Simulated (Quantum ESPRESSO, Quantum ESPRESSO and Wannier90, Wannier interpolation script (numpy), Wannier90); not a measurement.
**AlNi: Hall response under strain**

How sensitive is the Hall response of AlNi to the lattice?

Calculated with Quantum ESPRESSO and Wannier90; PBE, plane waves, spinors with spin–orbit coupling; Wannier interpolation.

Most raw output is cut from this account.

The database entry behind the starting cell differs from later determinations by our own check (about 0.2 % short), so it need not match the best structure at ambient conditions.

**1. The structure**

The structure is cubic, space group Pm-3m (No. 221). Conventional cell: a = 2.881 Å, b = 2.881 Å, c = 2.881 Å, α = 90.00°, β = 90.00°, γ = 90.00°. Nearest to Al lie 8 Ni at 2.50 Å. Nearest to Ni lie 8 Al at 2.50 Å. Farther neighbours are not listed.

Coordinates:

```cif
data_structure
_symmetry_space_group_name_H-M 'P 1'
_symmetry_Int_Tables_number 1
_cell_length_a 2.8810
_cell_length_b 2.8810
_cell_length_c 2.8810
_cell_angle_alpha 90.000
_cell_angle_beta 90.000
_cell_angle_gamma 90.000
_cell_volume 23.91
loop_
_atom_site_label
_atom_site_type_symbol
_atom_site_fract_x
_atom_site_fract_y
_atom_site_fract_z
_atom_site_occupancy
Al1 Al 0.00000 0.00000 0.00000 1
Ni2 Ni 0.50000 0.50000 0.50000 1
```

The cell is taken from the Crystallography Open Database. 

**2. The state with spin–orbit coupling, Quantum ESPRESSO**

A spin Hall current needs spin–orbit coupling here, so the states are spinors from the start. The run fixes the density and the energy scale for the windows of the Wannier step.

The input, scf.in:

```
&control
  calculation = 'scf', prefix = 'w', outdir = './tmp', pseudo_dir = './pseudo'
/
&system
  ibrav = 0, nat = 2, ntyp = 2
  ecutwfc = 83
  occupations = 'smearing', smearing = 'fd', degauss = 0.003675
  nbnd = 37
  noncolin = .true., lspinorb = .true.
/
&electrons
  conv_thr = 1e-09, mixing_beta = 0.4, mixing_mode = 'plain', electron_maxstep = 100
/
CELL_PARAMETERS angstrom
 2.88100000 0.00000000 0.00000000
 0.00000000 2.88100000 0.00000000
 0.00000000 0.00000000 2.88100000
ATOMIC_SPECIES
 Al 1.0 Al.upf
 Ni 1.0 Ni.upf
ATOMIC_POSITIONS crystal
 Al 0.00000000 0.00000000 0.00000000
 Ni 0.50000000 0.50000000 0.50000000
K_POINTS automatic
 7 7 7 0 0 0
```

Started as:

```sh
OMP_NUM_THREADS=1 mpirun -n 4 pw.x -nk 4 -in scf.in > scf.out
```

Run time: 8.3 s. Hardware: 4 MPI ranks of Arm Neoverse V2, shared host.

This step gave:

* Fermi energy: 14.32 eV

The run, held to time reversal, converged; its Fermi energy lies at 14.32 eV on this program's zero.

**3. Non-self-consistent run**

This interface needs every point of a uniform mesh, without symmetry, and many empty states for the outer window.

The input, nscf.in:

```
&control
  calculation = 'nscf', prefix = 'w', outdir = './tmp', pseudo_dir = './pseudo', verbosity = 'low'
/
&system
  ibrav = 0, nat = 2, ntyp = 2
  ecutwfc = 83
  occupations = 'smearing', smearing = 'fd', degauss = 0.003675
  nbnd = 62
  noncolin = .true., lspinorb = .true.
  nosym = .true., noinv = .true.
/
&electrons
  conv_thr = 1e-09, mixing_beta = 0.4, mixing_mode = 'plain', electron_maxstep = 100, diago_full_acc = .true.
/
CELL_PARAMETERS angstrom
 2.88100000 0.00000000 0.00000000
 0.00000000 2.88100000 0.00000000
 0.00000000 0.00000000 2.88100000
ATOMIC_SPECIES
 Al 1.0 Al.upf
 Ni 1.0 Ni.upf
ATOMIC_POSITIONS crystal
 Al 0.00000000 0.00000000 0.00000000
 Ni 0.50000000 0.50000000 0.50000000
K_POINTS crystal
125
 0.0000000000 0.0000000000 0.0000000000 0.00800000
 0.0000000000 0.0000000000 0.2000000000 0.00800000
 0.0000000000 0.0000000000 0.4000000000 0.00800000
 ... (the rest of the uniform mesh)
```

Started as:

```sh
OMP_NUM_THREADS=1 mpirun -n 4 pw.x -nk 4 -in nscf.in > nscf.out
```

Wall time 66 s (4 MPI ranks); 4.4 min of CPU time.

**4. Overlaps, projections and spin matrices**

Overlaps between neighbouring points give spreads and the position operator; the spin matrices serve the spin current.

The input, pw2wan.in:

```
&inputpp
  outdir = './tmp', prefix = 'w', seedname = 'w'
  write_mmn = .true., write_amn = .true., write_spn = .true., spn_formatted = .true.
/
```

Started as:

```sh
OMP_NUM_THREADS=1 mpirun -n 4 pw2wannier90.x -in pw2wan.in > pw2wannier90.out
```

It took 21 s on 4 MPI ranks.

**5. Wannier90**

The subspace is chosen for smoothness across the zone with the frozen states kept; with no localisation steps the functions are the projections of the trial orbitals on that subspace.

The input, w.win:

```
num_wann = 26
num_bands = 54
exclude_bands = 1-8
dis_win_max = 51.9
dis_froz_max = 17.32
dis_num_iter = 100
dis_conv_tol = 1e-7
dis_mix_ratio = 0.8
num_iter = 0
conv_tol = 1e-6
conv_window = 4
num_print_cycles = 50
guiding_centres = true
spinors = true
spn_formatted = true
write_u_matrices = true
begin projections
f=0.000000,0.000000,0.000000:s;p
f=0.500000,0.500000,0.500000:s;p;d
end projections
begin unit_cell_cart
ang
 2.88100000 0.00000000 0.00000000
 0.00000000 2.88100000 0.00000000
 0.00000000 0.00000000 2.88100000
end unit_cell_cart
begin atoms_frac
Al 0.00000000 0.00000000 0.00000000
Ni 0.50000000 0.50000000 0.50000000
end atoms_frac
mp_grid = 5 5 5
begin kpoints
 0.0000000000 0.0000000000 0.0000000000
 0.0000000000 0.0000000000 0.2000000000
 0.0000000000 0.0000000000 0.4000000000
 ... (the rest of the uniform mesh)
end kpoints
```

Started as:

```sh
OMP_NUM_THREADS=1 mpirun -n 4 wannier90.x w > wannier90.out
```

Numbers from this step:

```yaml
gauge_invariant_spread: 18.27 Å²
diagonal_spread: 7.27e-6 Å²
off_diagonal_spread: 14.14 Å²
total_spread: 32.41 Å²
```

Interpolated by postw90 (geninterp) along a path through the zone, the model misses the run's bands near the Fermi energy by 54 meV r.m.s. (208 meV at most).

**6. Sums over the zone**

The spin Berry curvature peaks sharply where spin–orbit coupling splits states near the Fermi energy, so the sum is repeated on finer meshes, and a temperature smooths the occupation step.

A script takes Wannier90's subspace and gauge as they are, with no iterations of its own, and reads the exact spin matrices. Pairs of states closer than 0.02 eV are damped in the spin and orbital sums (the key broadening serves the optics alone). Meshes are rounded to multiples of the Wannier mesh, and the results are averaged over the point group, which imposes its zeros and equalities. The key l_leaves_out drops the listed p shells from the orbital operator. 

The input, berry.in:

```
seed = w
model = wannier90
reduce_mesh = true
fermi_energy = 14.32387
temperature = 300
threads = 4
electrons = 13
meshes = 35 35 35  75 75 75  110 110 110
outer_window = 2.8 51.9
frozen_window = 2.8 17.32
l_leaves_out = 4  # p shells of the metals
broadening = 0.2
```

Started as:

```sh
python berry.py berry.in
```

Wall time 35 s (4 threads); peak memory 0.4 GiB.

The model misses the run's bands near the Fermi energy by more than 50 meV r.m.s. or 400 meV, so its sums are not taken as properties.

This step gave:

* least singular value of the projections: 0.3933
* miss along the path near the Fermi energy, r.m.s.: 0.054 eV
* miss along the path near the Fermi energy, largest: 0.2076 eV

**7. The state with spin–orbit coupling, Quantum ESPRESSO**

The cell is changed (volume strain -0.060, counted from the unstrained cell), and the chain is run anew.

The cell differs from the one that the last finished run ended in (a 2.881 → 2.822 Å, b 2.881 → 2.822 Å, c 2.881 → 2.822 Å).

Edit scf.in of step 2 so:

```diff
@@ -14,5 +14,5 @@
 CELL_PARAMETERS angstrom
- 2.88100000 0.00000000 0.00000000
- 0.00000000 2.88100000 0.00000000
- 0.00000000 0.00000000 2.88100000
+ 2.82218758 0.00000000 0.00000000
+ 0.00000000 2.82218758 0.00000000
+ 0.00000000 0.00000000 2.82218758
 ATOMIC_SPECIES
```

Started as:

```sh
OMP_NUM_THREADS=1 mpirun -n 4 pw.x -nk 4 -in scf.in > scf.out
```

The job ended after 8 s (4 MPI ranks).

Read from the output:

| Property | Result |
| --- | --- |
| Fermi energy | 15.42 eV |

The run, held to time reversal, converged; its Fermi energy lies at 15.42 eV on this program's zero.

**8. Wannier90**

Wannier90 is run for this member, with no localisation steps.

Edit w.win of step 5 so:

```diff
@@ -3,4 +3,4 @@
 exclude_bands = 1-8
-dis_win_max = 51.9
-dis_froz_max = 17.32
+dis_win_max = 54.5
+dis_froz_max = 18.42
 dis_num_iter = 100
@@ -22,5 +22,5 @@
 ang
- 2.88100000 0.00000000 0.00000000
- 0.00000000 2.88100000 0.00000000
- 0.00000000 0.00000000 2.88100000
+ 2.82218758 0.00000000 0.00000000
+ 0.00000000 2.82218758 0.00000000
+ 0.00000000 0.00000000 2.82218758
 end unit_cell_cart
```

Started as:

```sh
OMP_NUM_THREADS=1 mpirun -n 4 wannier90.x w > wannier90.out
```

This step gave:

* gauge-invariant spread: 17.68 Å²
* diagonal spread: 9.62e-6 Å²
* off-diagonal spread: 13.79 Å²
* total spread: 31.47 Å²

Interpolated by postw90 (geninterp) along a path through the zone, the model misses the run's bands near the Fermi energy by 51 meV r.m.s. (152 meV at most).

**9. Interpolation on dense meshes**

The same sums are made on Wannier90's model.

The input, berry.in:

```
seed = w
model = wannier90
reduce_mesh = true
fermi_energy = 15.41765
temperature = 300
threads = 4
electrons = 13
meshes = 35 35 35  75 75 75  110 110 110
outer_window = 3.44 54.5
frozen_window = 3.44 18.42
l_leaves_out = 4  # p shells of the metals
broadening = 0.2
```

Started as:

```sh
python berry.py berry.in
```

Elapsed: 35 s, on 4 threads; peak memory 0.4 GiB.

The model misses the run's bands near the Fermi energy by more than 50 meV r.m.s. or 400 meV, so its sums are not taken as properties.

Read from the output:

| Item | Value |
| --- | --- |
| least singular value of the projections | 0.3824 |
| miss along the path near the Fermi energy, r.m.s. | 0.0513 eV |
| miss along the path near the Fermi energy, largest | 0.1517 eV |

**10. What came out**

```yaml
comparison: none obtained
```

**Reading.** Fewer than two runs gave values that stand (unstrained: the model missed its limits, volume strain -0.060: the model missed its limits, volume strain -0.030: the model missed its limits and volume strain +0.030: the model missed its limits), so the series gives no comparison.

[Logs and program files are shortened in this print: banners, set-up blocks, solver, clock and traceback lines can be left out without a mark of their own.]

[Logs are printed without paths, hosts, clocks, repeated set-up lines and the standing remarks that a program may print on its own settings, such as how far it seeks lower states.]

[Hosts, paths, dates, database ids (printed as entryN), source tags and the programs' standing remarks are cut or masked in the printed files.]

[Where a cell is said to come from a database of computed structures, the database is the Materials Project.]

[Lattice constants of own cells that a recipe calls measured were typed without a cited source.]

[This study's Quantum ESPRESSO runs used version 7.5.]
